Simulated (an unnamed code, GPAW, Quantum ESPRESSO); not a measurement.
# Monolayer T-CoS2: surface electronic structure, part 2 of 7

Aim: the bands that angle-resolved photoemission would see on monolayer T-CoS2, and the vacuum level.

unnamed code, Quantum ESPRESSO 7.5 and GPAW 26.7.0; DFT, LDA, plane-wave PAW, default files, scalar-relativistic (the session's first sound run).

So far: Set-up; Layer-resolved bands, DOS and potential.

## Step 2: Layer-resolved bands, DOS and potential (continued)

Peaks of A(k,E) at the labelled points: for each region the eleven nearest the zero at most, each over 6 % of that point's highest, and the highest may be left out; weight and spread sum the levels within three half widths or 0.3 eV, so near peaks share levels. Peaks of the spectral function, the first 40 of 59 rows:

```tsv
point	weight on	E (eV)	A (1/eV)	weight near the peak	rms spread of levels (eV)
K	total	-5.7	16.4	6	0.059
K	total	-5.58	27.04	6	0.059
K	total	-3.7	12.64	2	0
K	total	-3.04	25.26	4	0
K	total	-1.12	12.83	2	0
K	total	-0.38	25.44	4	0
K	total	1.46	25.34	4	0
K	top	-5.7	0.743	0.266	0.059
K	top	-5.58	1.184	0.266	0.059
K	top	-3.7	0.968	0.152	0
K	top	-3.04	3.338	0.53	0
K	top	-0.38	0.979	0.154	0
K	top	1.46	2.19	0.346	0
K	middle	-5.58	8.265	1.608	0.051
K	middle	-3.04	12.29	1.95	0
K	middle	-1.12	10.91	1.705	0
K	middle	-0.38	19.94	3.136	0
K	middle	1.46	13.89	2.191	0
Γ	total	-5.82	12.68	2	0
Γ	total	-3.94	25.46	4	0
Γ	total	-1.72	25.73	6	0.099
Γ	total	-1.5	14.12	6	0.099
Γ	total	-0.82	12.91	2	0
Γ	total	0.7	25.41	4	0
Γ	top	-5.82	2.041	0.322	0
Γ	top	-3.94	0.21	0.033	0
Γ	top	-1.5	2.972	0.471	0.021
Γ	top	-0.82	1.036	0.16	0
Γ	top	0.7	1.384	0.218	0
Γ	middle	-5.82	5.191	0.818	0
Γ	middle	-3.94	16.85	2.648	0
Γ	middle	-1.72	21.51	3.775	0.062
Γ	middle	-1.5	3.467	3.775	0.062
Γ	middle	-0.82	7.532	1.17	0
Γ	middle	0.7	2.193	0.342	0
M	total	-6.96	12.52	2	0
M	total	-5.52	12.47	2	0
M	total	-3.84	15.66	4	0.047
M	total	-3.76	15.54	4	0.047
M	total	-2.28	12.69	2	0
```

The DOS has structure finer than the step of the table below, so its rows give means over 1 eV, whole bins alone (the curve runs from -17.2 to 8.38 eV). Peaks (eV: height): total -3.8: 7.53, -1.1: 4.95, -0.3: 4.28, 2.3: 4.05; S 3p -5.5: 2.91, -3.8: 3.48, -2.3: 2.03, 2.3: 2.24; Co 3d -3.8: 3.79, -1.1: 3.16, -0.3: 3.07, 2.3: 1.57; S 3s -12.4: 3.55; Co 4p* 7.0: 2.14, 7.6: 3.21.

* holds the states left over by the projection beside any projected weight of its own. The DOS by E, zero at the Fermi level; means over each step; values in states/eV/cell:

```tsv
E (eV)	total	S 3p	Co 3d	S 3s	Co 4p*	Co 4s
-16	0.00727	2.5e-4	5.6e-6	0.00388	0	0.00312
-15	0.408	0.0232	5.4e-4	0.234	6.0e-4	0.149
-14	0.552	0.0475	0.00384	0.375	0.00190	0.123
-13	1.83	0.0854	0.0744	1.59	0.00630	0.0665
-12	1.20	0.0205	0.108	1.06	0.00242	0.00960
-11	0	0	0	0	0	0
-10	0	0	0	0	0	0
-9	0	0	0	0	0	0
-8	0	0	0	0	0	0
-7	0.353	0.245	0.0547	0.00943	0.00436	0.0391
-6	1.47	1.06	0.266	0.0470	0.0288	0.0676
-5	2.23	1.50	0.536	0.105	0.0419	0.0475
-4	3.52	1.75	1.62	0.0577	0.0628	0.0236
-3	1.63	0.883	0.616	0.0801	0.0312	0.0179
-2	2.21	1.18	0.924	0.0517	0.0451	0.00942
-1	3.65	1.13	2.38	0.0476	0.0562	0.0314
0	2.69	1.02	1.62	0.0106	0.0312	0.0120
1	1.10	0.621	0.410	0.0235	0.0420	0.00311
2	2.63	1.44	1.02	0.0760	0.0750	0.0131
3	0.519	0.345	0.162	0.00282	0.00825	5.2e-4
4	0	0	0	0	0	0
5	0.0792	0.00116	4.9e-4	0.00280	0.0695	0.00524
6	1.48	0.0715	0.0135	0.0218	1.21	0.166
7	2.38	0.0944	0.0229	0.0165	2.06	0.186
```

Sums over each group's atoms; a table of it gives point samples, which can step over narrow peaks. The DOS of the group by E, zero at the Fermi level; values in states/eV:

```tsv
E (eV)	layer 2: Co 3d	layer 1: S 3p	layer 3: S 3p	layer 1: S 3s	layer 3: S 3s	layer 2: Co 4s
-16	0	0	0	0	0	0
-15	4.6e-4	0.0121	0.0121	0.127	0.127	0.169
-14	0.00323	0.0235	0.0235	0.179	0.179	0.124
-13	0.0523	0.0456	0.0456	0.754	0.754	0.0674
-12	0.0289	0.00194	0.00194	0.132	0.132	0.00146
-11	0	0	0	0	0	0
-10	0	0	0	0	0	0
-9	0	0	0	0	0	0
-8	0	0	0	0	0	0
-7	0.0474	0.106	0.106	0.00361	0.00361	0.0363
-6	0.181	0.363	0.363	0.0172	0.0172	0.0784
-5	0.517	0.610	0.610	0.0547	0.0547	0.0467
-4	2.16	1.06	1.06	0.0297	0.0297	0.0242
-3	0.618	0.413	0.413	0.0443	0.0443	0.0165
-2	1.08	0.582	0.582	0.0247	0.0247	0.00630
-1	2.75	0.831	0.831	0.0258	0.0258	0.0352
0	1.57	0.614	0.614	0.00781	0.00781	0.00651
1	0.353	0.192	0.192	0.00777	0.00777	0.00403
2	0.950	0.653	0.653	0.0390	0.0390	0.0122
3	0.0847	0.102	0.102	2.1e-4	2.1e-4	1.0e-5
4	0	0	0	0	0	0
5	2.2e-5	2.6e-5	2.6e-5	7.9e-5	7.9e-5	2.6e-4
6	0.0156	0.0440	0.0440	0.0136	0.0136	0.215
7	0.0195	0.0535	0.0535	0.00626	0.00626	0.222
8	0.0259	0.0318	0.0318	0.00878	0.00878	0.103
```

This run's widths, added to any smearing of the DOS itself: Gaussian 0.6 eV, Lorentzian 0.2 eV plus 0.05 an eV of depth. Table of intensity by binding energy, zero at the Fermi level; values in % of the maximum within 13 eV:

```tsv
binding energy (eV)	21.2 eV	40.8 eV	1486.7 eV	5414.7 eV	9251.7 eV
-1	3.61	3.33	3.59	1.01	0.682
0	53.0	53.8	53.1	11.5	6.33
1	98.5	97.8	99.3	23.8	14.3
2	69.5	49.3	58.1	17.0	11.3
3	59.8	39.6	50.1	17.1	12.4
4	96.4	67.8	79.7	23.1	15.3
5	66.7	32.9	49.0	19.4	14.9
6	45.5	18.9	31.2	13.5	10.8
7	14.2	6.04	10.7	5.46	4.73
8	3.05	1.74	3.52	2.31	2.13
9	1.47	1.20	3.22	2.70	2.61
10	0.917	1.33	4.73	4.57	4.51
11	0.637	2.60	11.3	11.7	11.6
12	-	12.6	58.5	61.7	61.6
13	-	16.2	80.9	86.5	86.7
14	-	6.53	35.0	38.4	39.0
15	-	3.36	18.8	21.3	21.9
16	-	1.22	6.38	7.09	7.26
17	-	0.569	2.67	2.86	2.90
```

Maxima picked by a test of local sharpness, so broad peaks and shoulders can be missing; peaks within 0.45 eV of a curve's cut are left out. Valence peaks, by row:

```tsv
photon energy (eV)	binding energy (eV)	height (% of the maximum within 13 eV)	main shell	its share (%)
21.2	5.35	72.5	S 3p	83.66
21.2	3.85	100	S 3p	65.53
21.2	2.25	72.63	S 3p	69.29
21.2	1	98.75	Co 3d	52.57
40.8	12.55	19.52	S 3s	76.69
40.8	3.85	71.48	Co 3d	82.21
40.8	0.8	100	Co 3d	91.83
1487	12.6	94.23	S 3s	94.26
1487	5.25	50.41	S 3p	50.42
1487	3.85	83.45	Co 3d	59.69
1487	2.15	58.78	Co 3d	56.4
1487	0.9	100	Co 3d	77.11
5415	12.6	100	S 3s	97.48
5415	5.25	20.18	S 3p	43.29
5415	3.85	24.05	S 3p	39.94
5415	2.3	17.98	S 3p	41.14
5415	1.05	23.9	Co 3d	50.05
9252	12.6	100	S 3s	97.64
9252	5.25	15.44	S 3s	43.96
9252	3.8	15.84	S 3p	36.62
9252	1.1	14.62	Co 3d	34.35
```

From the Fermi level. The planar mean, electrostatic potential by z:

z (Å), planar mean, electrostatic potential (eV) and a bar from the least value:
```
        0        6.0 ##############################
        1        6.0 ##############################
        2        6.0 ##############################
        3        6.0 ##############################
        4        6.0 ##############################
        5        6.0 ##############################
        6        5.5 #############################
        7       -4.2 #############
        8       -8.8 #####
        9      -11.7 
       10       -9.0 #####
       11        3.2 #########################
       12        5.9 ##############################
       13        6.0 ##############################
       14        6.0 ##############################
       15        6.0 ##############################
       16        6.0 ##############################
       17        6.0 ##############################
```

The intensity has structure finer than the step of the table below, so its rows give means over 1 eV, whole bins alone (the curve runs from -17.2 to 1.38 eV). Peaks (eV: height): S K-beta -5.3: 91.5, -3.9: 99.7; S K-beta, E along x -5.4: 99.4, -3.8: 102; S K-beta, E along y -5.4: 99.4, -3.8: 102; S K-beta, E along z -4.0: 96.0, -1.1: 131; S L2,3 -12.5: 99.9.

Shapes are the site's partial DOS without matrix elements, which overweights lines from ligand s bands. The intensity by emission energy less the core level's binding energy, zero at the Fermi level; means over each step; values in % of the unpolarised maximum:

```tsv
emission energy less the core level's binding energy (eV)	S K-beta	S K-beta, E along x	S K-beta, E along y	S K-beta, E along z	S L2,3	Co L-alpha
-16	1.03	0.935	0.935	1.23	4.73	0.317
-15	2.03	1.81	1.81	2.46	14.9	0.496
-14	3.29	3.16	3.16	3.57	30.1	1.06
-13	4.22	4.18	4.18	4.29	76.4	3.17
-12	2.97	2.94	2.94	3.03	55.4	3.38
-11	2.10	2.16	2.16	1.97	8.70	1.21
-10	2.49	2.65	2.65	2.15	3.10	0.948
-9	3.77	4.15	4.15	2.99	1.66	1.17
-8	7.55	8.78	8.78	5.07	1.12	1.91
-7	24.1	30.0	30.0	12.3	1.45	5.14
-6	63.4	73.8	73.8	42.7	3.51	14.3
-5	85.2	87.1	87.1	81.6	5.95	27.2
-4	92.1	92.4	92.4	91.5	4.28	55.4
-3	74.5	69.5	69.5	84.5	5.13	40.6
-2	72.9	59.0	59.0	100	3.65	49.5
-1	67.4	43.3	43.3	115	3.04	92.3
0	37.8	31.5	31.5	46.0	0.515	56.6
```

Sums over each group's atoms; left-over states aren't shared out by site. Site centres, by row:

```tsv
group	element	shell	occupied states	centre of occupied part (eV)	centre up to the window's top (eV)
layer 1	S	3s	1.833	-11.96	-11.28
layer 1	S	3p	4.255	-3.668	-2.142
layer 2	Co	4s	0.599	-10.21	-2.583
layer 2	Co	3d	7.891	-2.494	-1.637
layer 3	S	3s	1.833	-11.96	-11.28
layer 3	S	3p	4.255	-3.668	-2.142
```

Window up to 8.4 eV. Shell moments, by row:

```tsv
element	shell	occupied states an atom	centre of occupied part (eV)	rms width of occupied part (eV)	centre up to the window's top (eV)	rms width up to the window's top (eV)
S	3s	1.833	-11.96	3.03	-11.28	4.367
S	3p	4.255	-3.668	2.327	-2.142	3.334
Co	4s	0.599	-10.21	5.004	-2.583	9.225
Co	4p*	0.3008	-3.505	2.585	6.603	2.576
Co	3d	7.891	-2.494	2.313	-1.637	2.746
```

The spectra weight each projected shell by its atomic cross section (Dirac–Hartree–Slater) and angular factor, for unpolarised light with the analyser at 54.7° from the beam. Broadening, on top of any smearing of the DOS itself: a Gaussian of 0.6 eV and a Lorentzian of 0.2 eV plus 0.05 times the binding energy (full widths), Fermi edge at 300 K. Each atom is damped by exp[−depth/(λ cos θ)], θ = 75° from the normal, λ from the universal curve. Curves are cut 10 eV under the photon energy, above any shell that the free atom's threshold puts out of reach, or at the lower edge of the window: 11.2 eV at 21.2 eV, 17.2 eV at 40.8 eV, 17.2 eV at 1486.7 eV, 17.2 eV at 5414.7 eV and 17.2 eV at 9251.7 eV. A star in tables and legends marks shells that hold the states left over by the projection (1.2 % of the filled ones), a stand-in for orbitals that the files don't project on. Dipole terms alone, which is rough above 3 keV; no background, satellites or final-state effects.

Share of each shell in the spectrum's area (%), by photon energy:

```tsv
shell	21.2 eV	40.8 eV	1486.7 eV	5414.7 eV	9251.7 eV
S 3s	0.0	9.7	36.0	69.5	77.8
S 3p	65.0	14.8	21.8	13.2	9.0
Co 4s	0.1	0.3	2.0	5.7	7.6
Co 3d	34.8	75.2	39.9	11.3	5.4
```

Regions along c: top from 10.5 to 14.0 Å, middle from 8.2 to 9.4 Å.

States with weight above 0.08 nearest the zero at K of the zone, within the window kept, -7.0 to 1.5 eV (levels that the program groups as degenerate share a row):

```tsv
E (eV)	weight, total	weight, top	weight, middle	spin
-3.71	1.00	0.08	0.07	down
-3.71	1.00	0.08	0.07	up
-3.05	2.00	0.27	0.97	down
-3.05	2.00	0.27	0.97	up
-1.12	1.00	0.00	0.85	down
-1.12	1.00	0.00	0.85	up
-0.38	2.00	0.08	1.57	down
-0.38	2.00	0.08	1.57	up
1.46	2.00	0.17	1.10	down
1.46	2.00	0.17	1.10	up
```

States with weight above 0.08 nearest the zero at Γ of the zone, within the window kept, -7.0 to 1.5 eV (levels that the program groups as degenerate share a row):

```tsv
E (eV)	weight, total	weight, top	weight, middle	spin
-3.94	2.00	0.02	1.32	down
-3.94	2.00	0.02	1.32	up
-1.71	2.00	0.00	1.71	down
-1.71	2.00	0.00	1.71	up
-1.50	1.00	0.23	0.18	down
-1.50	1.00	0.23	0.18	up
-0.82	1.00	0.08	0.58	down
-0.82	1.00	0.08	0.58	up
0.70	2.00	0.11	0.17	down
0.70	2.00	0.11	0.17	up
```

States with weight above 0.08 nearest the zero at M of the zone, within the window kept, -7.0 to 1.5 eV (levels that the program groups as degenerate share a row):

```tsv
E (eV)	weight, total	weight, top	weight, middle	spin
-2.29	1.00	0.19	0.23	down
-2.29	1.00	0.19	0.23	up
-1.73	1.00	0.04	0.17	down
-1.73	1.00	0.04	0.17	up
-1.59	1.00	0.06	0.65	down
-1.59	1.00	0.06	0.65	up
-0.94	1.00	0.00	0.96	down
-0.94	1.00	0.00	0.96	up
-0.55	1.00	0.01	0.89	down
-0.55	1.00	0.01	0.89	up
```

The largest force component on a free atom is 0.083 eV/Å, so the geometry isn't quite at rest for these settings. The starting moments died away, so the state found is non-magnetic. At the Fermi level the DOS is 2.89 states/eV a cell, and on the broadened curves Co 3d holds 55 % of the total there.

The run (unnamed code, SCF, states at listed k-points, fields at the nuclei and DOS, LDA, spin-polarised, CoS2, 3 atoms, k-mesh 18×18×1, cutoff 420 eV) took 4.6 s on 8 threads of AMD EPYC 7B13 (Zen 3), shared host.

(Continued in part 3 of 7.)

[Logs are printed without paths, hosts, clocks, repeated set-up lines and the standing remarks that a program may print on its own settings, such as how far it seeks lower states.]

[Hosts, paths, dates, database ids (printed as entryN), source tags and the programs' standing remarks are cut or masked in the printed files.]

[Maps of the electrostatic potential energy from the unnamed code leave out the sawtooth potential of an applied field or a dipole correction, so their vacuum need not be flat; work functions include it.]
